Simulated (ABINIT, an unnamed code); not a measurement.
# Excitons of KBr (Pm-3m): kernels and approximations, part 2 of 2

Aim: the absorption spectrum of KBr (Pm-3m) with electron-hole interaction, and what each part of the kernel does.

ABINIT 10.8.3.22 (patched build) and the unnamed code; LDA and many-body steps on it, plane waves. Known limits of the many-body steps: not at the basis limit; no spin-orbit coupling; coarse k mesh; bindings not settled in the k mesh.

So far. Step 9 (Dielectric constant by perturbation theory): The field response gives a mean ε∞ of 2.90, which the model screening below takes as its input. Step 11 (Empty states on the mesh, 4×4×4 mesh, 22 bands): On this mesh the gap is 3.765 eV.

## (12) Denser, shifted k mesh (4×4×4)

This step: Bethe-Salpeter equation on LDA with a scissors shift, plane waves, norm-conserving pseudopotentials.

run.abi

```
acell 3*1.0 Angstrom
rprim 
  4.043499000000 0.000000000000 0.000000000000
  0.000000000000 4.043499000000 0.000000000000
  0.000000000000 0.000000000000 4.043499000000
ntypat 2
znucl 19 35
natom 2
typat 1 2
xred 
  0.000000000000 0.000000000000 0.000000000000
  0.500000000000 0.500000000000 0.500000000000
pp_dirpath "pseudos"
pseudos "K.upf, Br.upf"
ecut 32
ngkpt 4 4 4
nshiftk 1
shiftk 0.11 0.21 0.31
kptopt 3
chksymbreak 0
istwfk *1
occopt 1
irdwfk 1
optdriver 99
bs_calctype 1
mbpt_sciss 2.286 eV
bs_loband 6
nband 14
bs_exchange_term 1
bs_coulomb_term 21
bs_coupling 0
bs_algorithm 2
bs_freq_mesh 0 12 0.1 eV
zcut 0.15 eV
ecuteps 3
ecutwfn 16
inclvkb 2
mdf_epsinf 2.9
irdden 1
bs_haydock_niter 300
bs_haydock_tol -0.02 0
indata_prefix "in"
outdata_prefix "out"
tmpdata_prefix "tmp"
```

On the command line:

```console
abinit run.abi > log
```

Numbers from this step:

```
direct gap of the transition levels : 6.295 eV
transitions in the window           : 1152
Coulomb term of one mesh cell       : 0.8724 eV
```

## (13) Empty states on the mesh, 4×4×4 mesh, 22 bands

This step: DFT, LDA, plane waves, norm-conserving pseudopotentials.

run.abi, as its differences from that of step 12:

```diff
@@ -20,23 +20,10 @@
 chksymbreak 0
+iscf -2
+irdden 1
 istwfk *1
-occopt 1
-irdwfk 1
-optdriver 99
-bs_calctype 1
-mbpt_sciss 2.286 eV
-bs_loband 6
-nband 14
-bs_exchange_term 1
-bs_coulomb_term 21
-bs_coupling 0
-bs_algorithm 2
-bs_freq_mesh 0 12 0.1 eV
-zcut 0.15 eV
-ecuteps 3
-ecutwfn 16
-inclvkb 2
-mdf_epsinf 2.9
-irdden 1
-bs_haydock_niter 300
-bs_haydock_tol -0.02 0
+nband 22
+nbdbuf 4
+tolwfr 1e-09
+nstep 60
+prtvol 0
 indata_prefix "in"
```

On the command line:

```console
abinit run.abi > log
```

This step gave:

* gap: 3.765 eV
* k of the valence top: 0.0275, -0.4475, -0.4225
* k of the conduction bottom: 0.0275, 0.0525, 0.0775
* least direct gap: 4.010 eV
* k points computed: 64
* lowest point of the top converged band, above the valence top: 11.30 eV

On this mesh the gap is 3.765 eV.

## (14) Denser, shifted k mesh (4×4×4)

This step: Bethe-Salpeter equation on LDA with a scissors shift, plane waves, norm-conserving pseudopotentials.

run.abi, as its differences from that of step 13:

```diff
@@ -20,10 +20,23 @@
 chksymbreak 0
-iscf -2
+istwfk *1
+occopt 1
+irdwfk 1
+optdriver 99
+bs_calctype 1
+mbpt_sciss 2.286 eV
+bs_loband 6
+nband 14
+bs_exchange_term 1
+bs_coulomb_term 21
+bs_coupling 0
+bs_algorithm 2
+bs_freq_mesh 0 12 0.1 eV
+zcut 0.15 eV
+ecuteps 3
+ecutwfn 16
+inclvkb 2
+mdf_epsinf 2.9
 irdden 1
-istwfk *1
-nband 22
-nbdbuf 4
-tolwfr 1e-09
-nstep 60
-prtvol 0
+bs_haydock_niter 300
+bs_haydock_tol -0.02 0
 indata_prefix "in"
```

On the command line:

```console
abinit run.abi > log
```

This step gave:

| Property | Result |
| --- | --- |
| direct gap of the transition levels | 6.295 eV |
| transitions in the window | 1152 |
| Coulomb term of one mesh cell | 0.8724 eV |

## (15) Negative scissors

run.abi, as its differences from that of step 14:

```diff
@@ -15,6 +15,6 @@
 ecut 32
-ngkpt 4 4 4
+ngkpt 2 2 2
 nshiftk 1
-shiftk 0.11 0.21 0.31
-kptopt 3
+shiftk 0 0 0
+kptopt 1
 chksymbreak 0
@@ -25,18 +25,15 @@
 bs_calctype 1
-mbpt_sciss 2.286 eV
+mbpt_sciss -3.0 eV
 bs_loband 6
-nband 14
+nband 10
 bs_exchange_term 1
-bs_coulomb_term 21
+bs_coulomb_term 11
 bs_coupling 0
-bs_algorithm 2
-bs_freq_mesh 0 12 0.1 eV
+bs_algorithm 1
+bs_freq_mesh 0 4 0.05 eV
 zcut 0.15 eV
-ecuteps 3
+ecuteps 3.6
 ecutwfn 16
 inclvkb 2
-mdf_epsinf 2.9
-irdden 1
-bs_haydock_niter 300
-bs_haydock_tol -0.02 0
+irdscr 1
 indata_prefix "in"
```

On the command line:

```console
abinit run.abi > log
```

The run ended normally, though the input holds a fault or crude settings.

The fault put into this input: negative scissors.

## (16) The runs together

| run | mesh | transitions | broadening (eV) | direct gap (eV) | lowest state (eV) | binding (eV) | mesh cell's term (eV) | tallest peak (eV) | height |
| --- | --- | --- | --- | --- | --- | --- | --- | --- | --- |
| excitons | 2×2×2 | 96 | 0.15 | 6.027 | 4.726 | 1.301 | 1.404 | 4.70 | 14.9 |
| triplet (no exchange term) | 2×2×2 | 72 | 0.15 | 6.027 | 4.602 | 1.425 | 1.404 | - | - |
| beyond Tamm-Dancoff | 2×2×2 | 72 | 0.15 | 6.027 | 4.730 | 1.297 | 1.404 | 4.70 | 14.0 |
| RPA with local fields (no direct term) | 2×2×2 | 96 | 0.15 | 6.027 | - | - | - | 8.80 | 16.3 |
| model screening | 2×2×2 | 96 | 0.15 | 6.027 | - | - | 1.745 | 4.50 | 13.0 |
| denser, shifted k mesh (4×4×4) | 4×4×4 | 1152 | 0.15 | 6.295 | - | - | 0.872 | 7.80 | 5.52 |
| denser, shifted k mesh (4×4×4) | 4×4×4 | 1152 | 0.15 | 6.295 | - | - | 0.872 | 7.80 | 5.52 |

## (17) Results

| Item | Value |
| --- | --- |
| excitons | lowest state 4.726 eV (not settled in the k mesh) |
| triplet (no exchange term) | lowest state 4.602 eV (not settled in the k mesh) |
| beyond Tamm-Dancoff | lowest state 4.730 eV (not settled in the k mesh) |
| RPA with local fields (no direct term) | tallest peak 8.8 eV |
| model screening | tallest peak 4.5 eV |
| denser, shifted k mesh (4×4×4) | tallest peak 7.8 eV |
| denser, shifted k mesh (4×4×4) | tallest peak 7.8 eV |

In words: On the 2×2×2 mesh the lowest exciton lies at 4.726 eV, 1.301 eV below the direct gap; one cell of the mesh carries a screened Coulomb term of 1.40 eV, so this binding is not shown settled. Triplet (no exchange term), against «excitons (2×2×2)»: the lowest state moves by −0.125 eV (keys changed: nband, bs_exchange_term and bs_freq_mesh). Triplets are dark. Beyond Tamm-Dancoff, against «excitons (2×2×2)»: the lowest state stays within 0.01 eV (keys changed: nband, bs_coupling and bs_freq_mesh). RPA with local fields (no direct term), against «excitons (2×2×2)»: the tallest peak goes from 4.70 eV to 8.80 eV (keys changed: bs_coulomb_term, bs_algorithm, bs_haydock_niter and bs_haydock_tol). Model screening, against «excitons (2×2×2)»: the tallest peak goes from 4.70 eV to 4.50 eV (keys changed: bs_coulomb_term, bs_algorithm, irdscr, mdf_epsinf, irdden, bs_haydock_niter and bs_haydock_tol). Denser, shifted k mesh (4×4×4), against «model screening (2×2×2)»: the tallest peak goes from 4.50 eV to 7.80 eV (keys changed: ngkpt, shiftk, kptopt, nband, ecuteps and the band window). Denser, shifted k mesh (4×4×4), against «denser, shifted k mesh (4×4×4)»: the tallest peak stays. For «beyond Tamm-Dancoff» the program prints the energy to 0.01 eV alone, so further digits and smaller shifts mean nothing. A rigid shift treats all transitions alike. In the G0W0 table the openings from the upper filled bands to the empty bands at the same k run from +2.32 to +2.99 eV (median +2.70), where the shift is +2.29 eV, so peaks stand off by such differences. Lines within a few meV of each other can be one level split by numerical noise, or distinct levels. Screening is static and electronic alone, and only transitions inside the band window count. The 2×2×2 mesh is coarse for this cell, which bears on the long-range parts of exchange and screening. The many-body steps are scalar-relativistic: spin-orbit coupling is not in them.

[Paths, hosts, dates, memory and timing lines, banners, echoed tables and standing remarks are left out of the program output.]

[Logs are printed without paths, hosts, clocks, repeated set-up lines and the standing remarks that a program may print on its own settings, such as how far it seeks lower states.]

[Runs of the session that timed out or met a known fault of the program may be left out.]

[Hosts, paths, dates, database ids (printed as entryN), source tags and the programs' standing remarks are cut or masked in the printed files.]

[G0W0 gaps are taken among the corrected bands and points alone; a level outside them can change the order at an edge.]

[Where the unnamed code stands beside ABINIT at settings called matched, ABINIT's density can come from a denser mesh and the files from another edition; pairs whose starting gaps differed by over 0.03 eV were left out, so agreement reads better than it is.]
